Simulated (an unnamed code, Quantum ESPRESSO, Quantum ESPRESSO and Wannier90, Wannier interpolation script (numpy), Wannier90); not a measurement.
## Berry curvature and Hall response of Fe4N

Wanted: a Wannier model of Fe4N with spin–orbit coupling, checked against the run, and its Hall response.

Calculated with Quantum ESPRESSO and Wannier90; PBE, plane waves, spinors with spin–orbit coupling; Wannier interpolation.

This is a report of a sequence of runs, with most program output left out.

### Step 1. Set-up

It takes space group Pm-3m (No. 221, cubic). The conventional cell has a = 3.674 Å, b = 3.674 Å, c = 3.674 Å, α = 90.00°, β = 90.00°, γ = 90.00°. Fe has 2 N at 1.84 Å nearest. Fe has 12 Fe at 2.60 Å nearest. Nearest to N lie 6 Fe at 1.84 Å. Farther neighbours and most contacts between anions are not listed.

The cell is taken from the Materials Project. The cell comes from a database of computed structures and need not be a phase that has been made.

### Step 2. SCF on spinors

Without spin–orbit coupling the anomalous Hall conductivity of a collinear magnet vanishes, so the run uses two-component states. It also sets the energy scale for the windows of the Wannier step. With the coupling on, the direction of the moments lowers the symmetry and decides which components may be finite.

Starting order: parallel moments, majority spin along (0.00, 0.00, 1.00).

The input, scf.in:

```
&control
  calculation = 'scf', prefix = 'w', outdir = './tmp', pseudo_dir = './pseudo'
/
&system
  ibrav = 0, nat = 5, ntyp = 2
  ecutwfc = 77
  occupations = 'smearing', smearing = 'fd', degauss = 0.003675
  nbnd = 115
  noncolin = .true., lspinorb = .true.
  starting_magnetization(1) = 0.262, angle1(1) = 0.0000, angle2(1) = 0.0000
/
&electrons
  conv_thr = 1e-09, mixing_beta = 0.4, mixing_mode = 'plain', electron_maxstep = 100
/
CELL_PARAMETERS angstrom
 3.67367300 0.00000000 0.00000000
 0.00000000 3.67367300 0.00000000
 0.00000000 0.00000000 3.67367300
ATOMIC_SPECIES
 Fe 1.0 Fe.upf
 N 1.0 N.upf
ATOMIC_POSITIONS crystal
 Fe 0.00000000 0.50000000 0.50000000
 Fe 0.50000000 0.50000000 0.00000000
 Fe 0.50000000 0.00000000 0.50000000
 Fe 0.00000000 0.00000000 0.00000000
 N 0.50000000 0.50000000 0.50000000
K_POINTS automatic
 6 6 6 0 0 0
```

Command:

```console
OMP_NUM_THREADS=1 mpirun -n 8 pw.x -nk 8 -in scf.in > scf.out
```

The job ended after 2.5 min (8 MPI ranks of Arm Neoverse V1, shared host; 20 min of CPU time).

Numbers from this step:

```yaml
fermi_energy: 19.11 eV
magnetization: 0, 0, 9.3 μB
absolute_magnetization: 9.68 μB
```

Spin moment in the sphere by atom:

```
atom  x (μB)  y (μB)  z (μB)  size
 Fe1    0.00    0.00    1.97  1.97
 Fe2    0.00    0.00    1.97  1.97
 Fe3    0.00    0.00    1.97  1.97
 Fe4    0.00    0.00    2.67  2.67
  N5    0.00    0.00    0.03  0.03
```

The run ends ferromagnetic, in the typed pattern.

### Step 3. States along a path

A path that lies mostly off the mesh serves as the test of the interpolation.

The input, bands.in:

```
&control
  calculation = 'bands', prefix = 'w', outdir = './tmp', pseudo_dir = './pseudo', verbosity = 'low'
/
&system
  ibrav = 0, nat = 5, ntyp = 2
  ecutwfc = 77
  occupations = 'smearing', smearing = 'fd', degauss = 0.003675
  nbnd = 115
  noncolin = .true., lspinorb = .true.
  starting_magnetization(1) = 0.262, angle1(1) = 0.0000, angle2(1) = 0.0000
/
&electrons
  conv_thr = 1e-09, mixing_beta = 0.4, mixing_mode = 'plain', electron_maxstep = 100, diago_full_acc = .true.
/
CELL_PARAMETERS angstrom
 3.67367300 0.00000000 0.00000000
 0.00000000 3.67367300 0.00000000
 0.00000000 0.00000000 3.67367300
ATOMIC_SPECIES
 Fe 1.0 Fe.upf
 N 1.0 N.upf
ATOMIC_POSITIONS crystal
 Fe 0.00000000 0.50000000 0.50000000
 Fe 0.50000000 0.50000000 0.00000000
 Fe 0.50000000 0.00000000 0.50000000
 Fe 0.00000000 0.00000000 0.00000000
 N 0.50000000 0.50000000 0.50000000
K_POINTS crystal_b
6
 0.00000000 0.00000000 0.00000000 10
 0.00000000 0.50000000 0.00000000 10
 0.50000000 0.50000000 0.00000000 10
 0.00000000 0.00000000 0.00000000 10
 0.50000000 0.50000000 0.50000000 10
 0.00000000 0.50000000 0.00000000 10
```

Command:

```console
OMP_NUM_THREADS=1 mpirun -n 8 pw.x -nk 8 -in bands.in > bands.out
```

Wall time 1.8 min (8 MPI ranks); 15 min of CPU time.

### Step 4. Non-self-consistent run

This interface needs every point of a uniform mesh, without symmetry, and many empty states for the outer window.

The input, nscf.in:

```
&control
  calculation = 'nscf', prefix = 'w', outdir = './tmp', pseudo_dir = './pseudo', verbosity = 'low'
/
&system
  ibrav = 0, nat = 5, ntyp = 2
  ecutwfc = 77
  occupations = 'smearing', smearing = 'fd', degauss = 0.003675
  nbnd = 194
  noncolin = .true., lspinorb = .true.
  starting_magnetization(1) = 0.262, angle1(1) = 0.0000, angle2(1) = 0.0000
  nosym = .true., noinv = .true.
/
&electrons
  conv_thr = 1e-09, mixing_beta = 0.4, mixing_mode = 'plain', electron_maxstep = 100, diago_full_acc = .true.
/
CELL_PARAMETERS angstrom
 3.67367300 0.00000000 0.00000000
 0.00000000 3.67367300 0.00000000
 0.00000000 0.00000000 3.67367300
ATOMIC_SPECIES
 Fe 1.0 Fe.upf
 N 1.0 N.upf
ATOMIC_POSITIONS crystal
 Fe 0.00000000 0.50000000 0.50000000
 Fe 0.50000000 0.50000000 0.00000000
 Fe 0.50000000 0.00000000 0.50000000
 Fe 0.00000000 0.00000000 0.00000000
 N 0.50000000 0.50000000 0.50000000
K_POINTS crystal
64
 0.0000000000 0.0000000000 0.0000000000 0.01562500
 0.0000000000 0.0000000000 0.2500000000 0.01562500
 0.0000000000 0.0000000000 0.5000000000 0.01562500
 ... (the rest of the uniform mesh)
```

Command:

```console
OMP_NUM_THREADS=1 mpirun -n 8 pw.x -nk 8 -in nscf.in > nscf.out
```

Run time: 4.8 min. Hardware: 8 MPI ranks; 39 min of CPU time.

### Step 5. Overlaps, projections and spin matrices

Overlaps between neighbouring points give spreads and the position operator; the spin matrices serve the spin current.

The input, pw2wan.in:

```
&inputpp
  outdir = './tmp', prefix = 'w', seedname = 'w'
  write_mmn = .true., write_amn = .true., write_spn = .true., spn_formatted = .true.
/
```

Command:

```console
OMP_NUM_THREADS=1 mpirun -n 8 pw2wannier90.x -in pw2wan.in > pw2wannier90.out
```

Run time: 53 s. Hardware: 8 MPI ranks; 7.1 min of CPU time.

### Step 6. Subspace and localisation

Wannier90 first disentangles the subspace, then fixes the gauge.

The input, w.win:

```
num_wann = 80
num_bands = 162
exclude_bands = 1-32
dis_win_max = 71.98
dis_froz_max = 22.11
dis_num_iter = 200
dis_conv_tol = 1e-7
dis_mix_ratio = 0.8
num_iter = 200
conv_tol = 1e-6
conv_window = 4
num_print_cycles = 50
guiding_centres = true
spinors = true
spn_formatted = true
write_u_matrices = true
begin projections
f=0.000000,0.500000,0.500000:s;p;d
f=0.500000,0.500000,0.000000:s;p;d
f=0.500000,0.000000,0.500000:s;p;d
f=0.000000,0.000000,0.000000:s;p;d
f=0.500000,0.500000,0.500000:s;p
end projections
begin unit_cell_cart
ang
 3.67367300 0.00000000 0.00000000
 0.00000000 3.67367300 0.00000000
 0.00000000 0.00000000 3.67367300
end unit_cell_cart
begin atoms_frac
Fe 0.00000000 0.50000000 0.50000000
Fe 0.50000000 0.50000000 0.00000000
Fe 0.50000000 0.00000000 0.50000000
Fe 0.00000000 0.00000000 0.00000000
N 0.50000000 0.50000000 0.50000000
end atoms_frac
mp_grid = 4 4 4
begin kpoints
 0.0000000000 0.0000000000 0.0000000000
 0.0000000000 0.0000000000 0.2500000000
 0.0000000000 0.0000000000 0.5000000000
 ... (the rest of the uniform mesh)
end kpoints
```

Command:

```console
OMP_NUM_THREADS=1 mpirun -n 8 wannier90.x w > wannier90.out
```

Numbers from this step:

| Property | Result |
| --- | --- |
| gauge-invariant spread | 41.09 Å² |
| diagonal spread | 0.001990 Å² |
| off-diagonal spread | 12.46 Å² |
| total spread | 53.56 Å² |

### Step 7. Check of the interpolation

Before any sum the model is held against the path.

The input, w.win:

```
(the same file with)
geninterp = true
```

Command:

```console
OMP_NUM_THREADS=1 postw90.x w > geninterp.out
```

Elapsed: 4 s, on 1 MPI rank.

Wannier model against the run's bands. Electronic bands along the path, in eV, zero at the Fermi level; # counts the bands kept:

```
  point    #30    #31    #32    #33    #34    #35    #36   #37
      Γ  -0.64  -0.56  -0.54  -0.51   0.17   0.17   1.79  1.81
halfway  -0.77  -0.65  -0.26  -0.25   0.18   0.19   1.22  1.22
      X  -0.67  -0.64  -0.22   0.10   0.12   0.12   0.42  0.42
halfway  -0.91  -0.51  -0.13  -0.12   0.00   0.38   0.50  0.72
      M  -0.66  -0.63  -0.03   0.05   0.18   0.39   0.60  0.72
halfway  -0.53  -0.36  -0.19  -0.12  -0.08   0.03   1.06  1.06
      Γ  -0.64  -0.56  -0.54  -0.51   0.17   0.17   1.79  1.81
halfway  -0.65  -0.63   0.07   0.09   0.44   0.45   0.49  0.57
      R  -0.73  -0.73  -0.62  -0.61  -0.58  -0.25  -0.24  1.50
halfway  -0.88  -0.72  -0.35   0.00   0.07   0.09   0.73  1.18
      X  -0.67  -0.64  -0.22   0.10   0.12   0.12   0.42  0.42
```

The same for DFT:

```
point    #30    #31    #32    #33    #34    #35    #36   #37
    Γ  -0.64  -0.56  -0.54  -0.51   0.17   0.17   1.79  1.81
    X  -0.67  -0.64  -0.22   0.10   0.12   0.12   0.42  0.42
    M  -0.66  -0.63  -0.03   0.05   0.18   0.39   0.60  0.72
    Γ  -0.64  -0.56  -0.54  -0.51   0.17   0.17   1.79  1.81
    R  -0.73  -0.73  -0.62  -0.61  -0.58  -0.25  -0.24  1.50
    X  -0.67  -0.64  -0.22   0.10   0.12   0.12   0.42  0.42
```

Numbers from this step:

```
miss along the path near the Fermi energy, r.m.s.  : 0.007 eV
miss along the path near the Fermi energy, largest : 0.0923 eV
```

(Continued in part 2 of 2.)

[Logs and program files are shortened in this print: banners, set-up blocks, solver, clock and traceback lines can be left out without a mark of their own.]

[Logs are printed without paths, hosts, clocks, repeated set-up lines and the standing remarks that a program may print on its own settings, such as how far it seeks lower states.]

[Hosts, paths, dates, database ids (printed as entryN), source tags and the programs' standing remarks are cut or masked in the printed files.]

[Where a cell is said to come from a database of computed structures, the database is the Materials Project.]

[Lattice constants of own cells that a recipe calls measured were typed without a cited source.]

[This study's Quantum ESPRESSO runs used version 7.5.]
